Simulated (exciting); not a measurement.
## Electron–core-hole interaction in the O K spectrum of Li2CO3

Aim: the O K absorption edge of Li2CO3 with the electron–hole interaction treated explicitly, and what each term of the kernel does.

Method: X-ray absorption, core-level Bethe-Salpeter equation, exchange and statically screened direct term, Tamm-Dancoff, all-electron LAPW+lo LDA, in exciting sodium.

## 1. The starting structure

Symmetry: P6_3/mcm, No. 193, hexagonal system. Conventional cell: a = 4.457 Å, b = 4.457 Å, c = 5.125 Å, α = 90.00°, β = 90.00°, γ = 120.00°. O has 1 C at 1.30 Å and 4 Li at 2.04 Å nearest. Nearest to C lie 3 O at 1.30 Å. Nearest to Li lie 6 O at 2.04 Å. Farther neighbours and most contacts between anions are not listed.

Structure file:

```xyz
12
Lattice="4.4568 0.0000 0.0000 -2.2284 3.8597 0.0000 0.0000 0.0000 5.1254" Properties=species:S:1:pos:R:3 pbc="T T T"
O    -1.5797    2.7361    3.8441
O     1.5797    2.7361    1.2813
O     3.1594    0.0000    3.8441
O    -0.6487    1.1236    1.2813
O     0.6487    1.1236    3.8441
O     1.2974    0.0000    1.2813
C     0.0000    0.0000    3.8441
C     0.0000    0.0000    1.2813
Li    0.0000    2.5731    2.5627
Li    2.2284    1.2866    0.0000
Li    2.2284    1.2866    2.5627
Li    0.0000    2.5731    0.0000
```

Differences between curves are given as r.m.s. difference over r.m.s. height.

## 2. Ground state

The species files are the program's own, with muffin-tin radii set in the input.

input.xml reads:

```
<input>
  <title>Li2CO3</title>
  <structure speciespath="." autormt="false" epslat="1.0e-5">
    <crystal>
      <basevect>8.4221297381 0.0000000000 0.0000000000</basevect>
      <basevect>-4.2110648690 7.2937783071 0.0000000000</basevect>
      <basevect>0.0000000000 0.0000000000 9.6856022774</basevect>
    </crystal>
    <species speciesfile="O.xml" rmt="1.189">
      <atom coord="0.0000000000 0.7089000000 0.7500000000"/>
      <atom coord="0.7089000000 0.7089000000 0.2500000000"/>
      <atom coord="0.7089000000 0.0000000000 0.7500000000"/>
      <atom coord="0.0000000000 0.2911000000 0.2500000000"/>
      <atom coord="0.2911000000 0.2911000000 0.7500000000"/>
      <atom coord="0.2911000000 0.0000000000 0.2500000000"/>
    </species>
    <species speciesfile="C.xml" rmt="1.189">
      <atom coord="0.0000000000 0.0000000000 0.7500000000"/>
      <atom coord="0.0000000000 0.0000000000 0.2500000000"/>
    </species>
    <species speciesfile="Li.xml" rmt="1.724">
      <atom coord="0.3333333333 0.6666666667 0.5000000000"/>
      <atom coord="0.6666666667 0.3333333333 0.0000000000"/>
      <atom coord="0.6666666667 0.3333333333 0.5000000000"/>
      <atom coord="0.3333333333 0.6666666667 0.0000000000"/>
    </species>
  </structure>
  <groundstate do="fromscratch" xctype="LDA_PW" ngridk="4 4 3" rgkmax="6.5" gmaxvr="15" nempty="8" swidth="0.001" maxscl="100" epsengy="1e-5"/>
</input>
```

The run is started by

```bash
OMP_NUM_THREADS=1 mpirun -n 2 exciting
```

Numbers of over 12 decimals in the logs are rounded to 6 here.

What it wrote:

```text
EXCITING SODIUM started
********************************************************************************
* Ground-state run starting from atomic densities                              *
********************************************************************************
+ Starting initialization                                                      +
[... lattice and species ...]
 Spin treatment                             :    spin-unpolarised
 Number of Bravais lattice symmetries       :      24
[...]
valence-band maximum at    4      0.2500  0.2500  0.0000
     conduction-band minimum at    1      0.0000  0.0000  0.0000
+ Self-consistent loop stopped                                                 +
 STATE.OUT is written
********************************************************************************
* Groundstate module stopped                                                   *
********************************************************************************
 Total time spent (seconds)                 :       296.08
| EXCITING SODIUM stopped                                                      =
[key lines of the parts left out:]
Total energy                               :      -554.52953037
Fermi energy                               :         0.20264993
```

Wall time 5 min (2 MPI ranks of Intel Xeon Platinum 8488C (Sapphire Rapids), shared host).

The mesh shows a gap of 3.59 eV. Core levels (Dirac, from the valence top):

```
atom  level  energy (eV)
   O  1s1/2       -500.7
   C  1s1/2       -264.8
```

## 3. A richer basis for the empty states

Each species file gets more local orbitals, built from u and its energy derivative at 0.15 Ha and u at 0.9 Ha.

input.xml is that of step 2.

SPECIES.xml, added lines reads:

```
<lo l="L">  <!-- L = 0, 1, 2 -->
  <wf matchingOrder="0" trialEnergy="0.1500" searchE="false"/>
  <wf matchingOrder="1" trialEnergy="0.1500" searchE="false"/>
  <wf matchingOrder="0" trialEnergy="0.9000" searchE="false"/>
</lo>
```

The run is started by

```bash
OMP_NUM_THREADS=1 mpirun -n 2 exciting
```

What it wrote:

```text
EXCITING SODIUM started
********************************************************************************
* Ground-state run starting from atomic densities                              *
********************************************************************************
+ Starting initialization                                                      +
[... lattice and species ...]
 Spin treatment                             :    spin-unpolarised
 Number of Bravais lattice symmetries       :      24
[...]
valence-band maximum at    4      0.2500  0.2500  0.0000
     conduction-band minimum at    1      0.0000  0.0000  0.0000
+ Self-consistent loop stopped                                                 +
 STATE.OUT is written
********************************************************************************
* Groundstate module stopped                                                   *
********************************************************************************
 Total time spent (seconds)                 :       302.60
| EXCITING SODIUM stopped                                                      =
[key lines of the parts left out:]
Total energy                               :      -554.53179759
Fermi energy                               :         0.20286906
```

Wall time 5.1 min (2 MPI ranks).

Against the first ground state the total energy moves by -5 meV an atom and the gap by 0.00 eV.

## 4. Screening, kernels and BSE for O atom 1

The absorber has 1 C at 1.30 Å (terminal, site symmetry m2m).

Edit input.xml of step 3 so:

```diff
@@ -27,3 +27,20 @@
   </structure>
-  <groundstate do="fromscratch" xctype="LDA_PW" ngridk="4 4 3" rgkmax="6.5" gmaxvr="15" nempty="8" swidth="0.001" maxscl="100" epsengy="1e-5"/>
+  <groundstate do="skip" xctype="LDA_PW" ngridk="4 4 3" rgkmax="6.5" gmaxvr="15" nempty="8" swidth="0.001" maxscl="100" epsengy="1e-5"/>
+  <xs xstype="BSE" ngridk="3 3 3" ngridq="3 3 3" vkloff="0.097 0.273 0.493" rgkmax="6.5" nempty="35" gqmax="3" lmaxapwwf="5" lmaxemat="2" broad="0.01654" tevout="true">
+    <energywindow intv="18.089 19.706" points="439"/>
+    <screening screentype="full" nempty="59"/>
+    <BSE xas="true" xasspecies="1" xasatom="1" xasedge="K" bsetype="singlet" nstlxas="1 31"/>
+    <qpointset>
+      <qpoint>0 0 0</qpoint>
+    </qpointset>
+    <plan>
+      <doonly task="xsgeneigvec"/>
+      <doonly task="writepmatxs"/>
+      <doonly task="scrgeneigvec"/>
+      <doonly task="scrwritepmat"/>
+      <doonly task="screen"/>
+      <doonly task="scrcoulint"/>
+      <doonly task="exccoulint"/>
+    </plan>
+  </xs>
 </input>
```

input.xml for the last start (plan only) reads:

```
  <plan>
    <doonly task="bse"/>
  </plan>
```

The run is started by

```bash
OMP_NUM_THREADS=1 mpirun -n 2 exciting
OMP_NUM_THREADS=2 exciting
```

What it wrote:

```text
| EXCITING SODIUM started for task xsgeneigvec ( 301)                          =
One-shot GS runs for BSE calculations
One-shot GS runs for k+qmt/2 grids
Info(xsgeneigvec): Generating eigenvectors for Q-point      1
Info(xsgeneigvec): Generation of eigenvectors finished
| EXCITING SODIUM started for task writepmatxs ( 320)                          =
Info(writepmatxs): Momentum matrix elements finished
| EXCITING SODIUM started for task scrgeneigvec ( 401)                         =
One-shot GS runs for BSE calculations
One-shot GS runs for k+qmt/2 grids
[...]
Info(setup_bse_block): Setting up RR part of hamiltonian
Info(setup_bse_block): Singlet spin state
Info(bse): Diagonalizing RR Hamiltonian (TDA)
Info(bse): Invoking Lapack routine ZHEEVR
      1674 eigen solutions found in the interval:
         i1=       1 i2=    1674
Info(bse): Writing excition energies and oscillator strengths to text file.
Info(makespectrum_dist): Making spectrum using formula for coupling with time reversed AR basis.
Info(makespectrum_dist): Using formalism for vanishing momentum transfer.
Info(writederived): Writing quantities derived from the macroscopic dielectric function.
Info(bselauncher): Spectrum finished for iqmt=  1
Info(bselauncher): All done for BSE type singlet
```

Elapsed: 28 min, on 2 MPI ranks.

Wall time by task: xsgeneigvec 84 s, writepmatxs 14 s, scrgeneigvec 83 s, scrwritepmat 21 s, screen 6.1 min, scrcoulint 9 min, exccoulint 9.2 min, bse 4 s.

The O K spectrum of O atom 1 (energy from the Kohn–Sham onset, core level to the lowest empty state found on the meshes used, 504.23 eV; the ground-state mesh sets it, and the shifted mesh has its lowest transition 0.22 eV above it; Im ε scaled to the maximum of the singlet run; cut below the end of the band set):

```
E (eV)  isotropic  ε ⊥ c  ε ∥ c
  -6.5       0.01   0.01   0.03
  -6.0       0.02   0.01   0.04
  -5.5       0.03   0.01   0.06
  -5.0       0.04   0.01   0.10
  -4.5       0.06   0.01   0.17
  -4.0       0.14   0.01   0.38
  -3.5       0.37   0.01   1.09
  -3.0       0.41   0.02   1.20
  -2.5       0.16   0.02   0.43
  -2.0       0.08   0.03   0.19
  -1.5       0.07   0.04   0.12
  -1.0       0.09   0.08   0.12
  -0.5       0.12   0.11   0.14
   0.0       0.13   0.13   0.12
   0.5       0.14   0.17   0.10
   1.0       0.25   0.32   0.10
   1.5       0.20   0.25   0.09
   2.0       0.15   0.19   0.08
   2.5       0.15   0.17   0.10
   3.0       0.22   0.25   0.17
   3.5       0.34   0.41   0.20
   4.0       0.68   0.87   0.31
   4.5       0.97   1.09   0.74
   5.0       0.83   0.80   0.91
   5.5       0.65   0.65   0.65
   6.0       0.58   0.61   0.51
   6.5       0.56   0.66   0.35
   7.0       0.54   0.65   0.32
   7.5       0.51   0.62   0.31
   8.0       0.42   0.52   0.23
   8.5       0.41   0.52   0.18
   9.0       0.40   0.53   0.13
   9.5       0.34   0.45   0.12
  10.0       0.26   0.33   0.12
  10.5       0.19   0.23   0.10
  11.0       0.14   0.17   0.08
  11.5       0.12   0.15   0.06
  12.0       0.11   0.14   0.05
  12.5       0.10   0.12   0.04
  13.0       0.08   0.09   0.04
  13.5       0.06   0.07   0.05
  14.0       0.06   0.06   0.05
  14.5       0.06   0.06   0.06
  15.0       0.06   0.06   0.08
  15.5       0.07   0.05   0.10
```

Maxima (height): -3.2 eV (0.50), 1.1 eV (0.25) and 4.6 eV (1.00).

The Hamiltonian has 1674 rows. The lowest groups of eigenvalues and the brightest ones, on the scale above (the program counts from the shifted mesh's onset, 0.22 eV higher). Core spinors bring spin-forbidden partners, so dark means forbidden by spin or by symmetry, and the shifted mesh splits states that symmetry would keep together:

```
energy (eV)  states within 10 meV  relative strength
     -3.283                     1               dark
     -3.226                     1               1.00
     -0.813                     2             0.0099
     -0.763                     2              0.062
     -0.691                     2             9.8e-4
     -0.645                     2             0.0029
      1.083                     1               0.35
      4.057                     1               0.59
      4.377                     1               0.45
      4.663                     2               0.64
      4.698                     1               0.43
      5.088                     1               0.21
```

## 5. Independent particles

Edit input.xml of step 4 so:

```diff
@@ -31,3 +31,3 @@
     <screening screentype="full" nempty="59"/>
-    <BSE xas="true" xasspecies="1" xasatom="1" xasedge="K" bsetype="singlet" nstlxas="1 31"/>
+    <BSE xas="true" xasspecies="1" xasatom="1" xasedge="K" bsetype="IP" nstlxas="1 31"/>
     <qpointset>
@@ -36,9 +36,3 @@
     <plan>
-      <doonly task="xsgeneigvec"/>
-      <doonly task="writepmatxs"/>
-      <doonly task="scrgeneigvec"/>
-      <doonly task="scrwritepmat"/>
-      <doonly task="screen"/>
-      <doonly task="scrcoulint"/>
-      <doonly task="exccoulint"/>
+      <doonly task="bse"/>
     </plan>
```

The run is started by

```bash
OMP_NUM_THREADS=2 exciting
```

What it wrote:

```text
| EXCITING SODIUM started for task bse ( 445)                                  =
Info(bselauncher): Init time:    0.589232
Info(bselauncher): Setting up and diagonalizing BSE Hamiltonian.
Info(bselauncher): Using momentum transfer vectors from list :   1 to  1
Info(bselauncher): Distributing qmt-points over   1 processes.
Info(bselauncher): BSE type: IP
Info(bselauncher): Momentum transfer list index: iqmt=  1
Info(bselauncher): Momentum transfer: vqmtl=   0.000   0.000   0.000
Info(bse): Inspecting occupations...
Info(setranges_modxs): Number of non-reduced k-points:       27
[...]
highest unoccupied state:  59
  Opening gap with a scissor of:      0.000/H      0.000/eV
Info(select_transitions): Number of participating transitions:    1674
Info(bse): Selecting transitions...
Info(bse):bsegap (eV):   504.443534
Info(bse): IP requested, nothing much to do
Info(bse): Writing excition energies and oscillator strengths to text file.
Info(makespectrum_dist): Making spectrum using formula for coupling with time reversed AR basis.
Info(makespectrum_dist): Using formalism for vanishing momentum transfer.
Info(writederived): Writing quantities derived from the macroscopic dielectric function.
Info(bselauncher): Spectrum finished for iqmt=  1
Info(bselauncher): All done for BSE type IP
```

Wall time 1.5 s (2 threads).

Maxima (height): 1.2 eV (0.20), 2.4 eV (0.18), 9.7 eV (0.56), 12.7 eV (0.71) and 14.3 eV (0.54). The spectrum differs from the singlet run by 101 % r.m.s. Moving the earlier curve by +5.2 eV leaves 37 %. The highest maximum lies at 12.7 eV (0.71), against 4.6 eV (1.00).

## 6. Exchange alone

Edit input.xml of step 5 so:

```diff
@@ -31,3 +31,3 @@
     <screening screentype="full" nempty="59"/>
-    <BSE xas="true" xasspecies="1" xasatom="1" xasedge="K" bsetype="IP" nstlxas="1 31"/>
+    <BSE xas="true" xasspecies="1" xasatom="1" xasedge="K" bsetype="RPA" nstlxas="1 31"/>
     <qpointset>
```

The run is started by

```bash
OMP_NUM_THREADS=2 exciting
```

What it wrote:

```text
| EXCITING SODIUM started for task bse ( 445)                                  =
Info(bselauncher): Init time:    0.579699
Info(bselauncher): Setting up and diagonalizing BSE Hamiltonian.
Info(bselauncher): Using momentum transfer vectors from list :   1 to  1
Info(bselauncher): Distributing qmt-points over   1 processes.
Info(bselauncher): BSE type: RPA
Info(bselauncher): Momentum transfer list index: iqmt=  1
Info(bselauncher): Momentum transfer: vqmtl=   0.000   0.000   0.000
Info(bse): Inspecting occupations...
Info(setranges_modxs): Number of non-reduced k-points:       27
[...]
Info(setup_bse_block): Setting up RR part of hamiltonian
Info(setup_bse_block): Using RPA approximation
Info(bse): Diagonalizing RR Hamiltonian (TDA)
Info(bse): Invoking Lapack routine ZHEEVR
      1674 eigen solutions found in the interval:
         i1=       1 i2=    1674
Info(bse): Writing excition energies and oscillator strengths to text file.
Info(makespectrum_dist): Making spectrum using formula for coupling with time reversed AR basis.
Info(makespectrum_dist): Using formalism for vanishing momentum transfer.
Info(writederived): Writing quantities derived from the macroscopic dielectric function.
Info(bselauncher): Spectrum finished for iqmt=  1
Info(bselauncher): All done for BSE type RPA
```

Elapsed: 4.5 s, on 2 threads.

Maxima (height): 1.2 eV (0.20), 2.4 eV (0.17), 9.8 eV (0.54), 12.7 eV (0.72) and 14.3 eV (0.57). Against the independent-particle run the r.m.s. difference is 4 %.

## 7. Direct term alone

Edit input.xml of step 6 so:

```diff
@@ -31,3 +31,3 @@
     <screening screentype="full" nempty="59"/>
-    <BSE xas="true" xasspecies="1" xasatom="1" xasedge="K" bsetype="RPA" nstlxas="1 31"/>
+    <BSE xas="true" xasspecies="1" xasatom="1" xasedge="K" bsetype="triplet" nstlxas="1 31"/>
     <qpointset>
```

The run is started by

```bash
OMP_NUM_THREADS=2 exciting
```

What it wrote:

```text
| EXCITING SODIUM started for task bse ( 445)                                  =
Info(bselauncher): Init time:    0.558120
Info(bselauncher): Setting up and diagonalizing BSE Hamiltonian.
Info(bselauncher): Using momentum transfer vectors from list :   1 to  1
Info(bselauncher): Distributing qmt-points over   1 processes.
Info(bselauncher): BSE type: triplet
Info(bselauncher): Momentum transfer list index: iqmt=  1
Info(bselauncher): Momentum transfer: vqmtl=   0.000   0.000   0.000
Info(bse): Inspecting occupations...
[...]
Info(setup_bse_block): Setting up RR part of hamiltonian
Info(setup_bse_block): Triplet spin state
Info(bse): Diagonalizing RR Hamiltonian (TDA)
Info(bse): Invoking Lapack routine ZHEEVR
      1674 eigen solutions found in the interval:
         i1=       1 i2=    1674
Info(bse): Writing excition energies and oscillator strengths to text file.
Info(makespectrum_dist): Making spectrum using formula for coupling with time reversed AR basis.
Info(makespectrum_dist): Using formalism for vanishing momentum transfer.
Info(writederived): Writing quantities derived from the macroscopic dielectric function.
Info(bselauncher): Spectrum finished for iqmt=  1
Info(bselauncher): All done for BSE type triplet
```

The job ended after 4.5 s (2 threads).

Maxima (height): -3.3 eV (0.52), 1.0 eV (0.27) and 4.6 eV (1.02). Against the singlet run the r.m.s. difference is 5 %.

## 8. Local-field cutoff

Changed against the first singlet run: cutoff of the kernels (bohr⁻¹) from 3 to 1.5.

Edit input.xml of step 7 so:

```diff
@@ -28,6 +28,6 @@
   <groundstate do="skip" xctype="LDA_PW" ngridk="4 4 3" rgkmax="6.5" gmaxvr="15" nempty="8" swidth="0.001" maxscl="100" epsengy="1e-5"/>
-  <xs xstype="BSE" ngridk="3 3 3" ngridq="3 3 3" vkloff="0.097 0.273 0.493" rgkmax="6.5" nempty="35" gqmax="3" lmaxapwwf="5" lmaxemat="2" broad="0.01654" tevout="true">
+  <xs xstype="BSE" ngridk="3 3 3" ngridq="3 3 3" vkloff="0.097 0.273 0.493" rgkmax="6.5" nempty="35" gqmax="1.5" lmaxapwwf="5" lmaxemat="2" broad="0.01654" tevout="true">
     <energywindow intv="18.089 19.706" points="439"/>
     <screening screentype="full" nempty="59"/>
-    <BSE xas="true" xasspecies="1" xasatom="1" xasedge="K" bsetype="triplet" nstlxas="1 31"/>
+    <BSE xas="true" xasspecies="1" xasatom="1" xasedge="K" bsetype="singlet" nstlxas="1 31"/>
     <qpointset>
@@ -36,3 +36,6 @@
     <plan>
-      <doonly task="bse"/>
+      <doonly task="xsgeneigvec"/>
+      <doonly task="screen"/>
+      <doonly task="scrcoulint"/>
+      <doonly task="exccoulint"/>
     </plan>
```

input.xml for the last start (plan only) reads:

```
  <plan>
    <doonly task="bse"/>
  </plan>
```

The run is started by

```bash
OMP_NUM_THREADS=1 mpirun -n 2 exciting
OMP_NUM_THREADS=2 exciting
```

What it wrote:

```text
| EXCITING SODIUM started for task xsgeneigvec ( 301)                          =
One-shot GS runs for BSE calculations
One-shot GS runs for k+qmt/2 grids
Info(xsgeneigvec): Generating eigenvectors for Q-point      1
Info(xsgeneigvec): Generation of eigenvectors finished
| EXCITING SODIUM started for task screen ( 430)                               =
Info(screenlauncher): Calculating screening for unshifted q-grid.
Info(screenlauncher): Number of q points:       6
Info(screenlauncher): lowest (partially)  unoccupied state:     29
[...]
Info(setup_bse_block): Setting up RR part of hamiltonian
Info(setup_bse_block): Singlet spin state
Info(bse): Diagonalizing RR Hamiltonian (TDA)
Info(bse): Invoking Lapack routine ZHEEVR
      1674 eigen solutions found in the interval:
         i1=       1 i2=    1674
Info(bse): Writing excition energies and oscillator strengths to text file.
Info(makespectrum_dist): Making spectrum using formula for coupling with time reversed AR basis.
Info(makespectrum_dist): Using formalism for vanishing momentum transfer.
Info(writederived): Writing quantities derived from the macroscopic dielectric function.
Info(bselauncher): Spectrum finished for iqmt=  1
Info(bselauncher): All done for BSE type singlet
```

Run time: 9.3 min. Hardware: 2 MPI ranks.

[end of part 1 of 2]

[Banner, clock and machine lines of the logs are left out without a mark of their own.]

[Logs are printed without paths, hosts, clocks, repeated set-up lines and the standing remarks that a program may print on its own settings, such as how far it seeks lower states.]

[Hosts, paths, dates, database ids (printed as entryN), source tags and the programs' standing remarks are cut or masked in the printed files.]
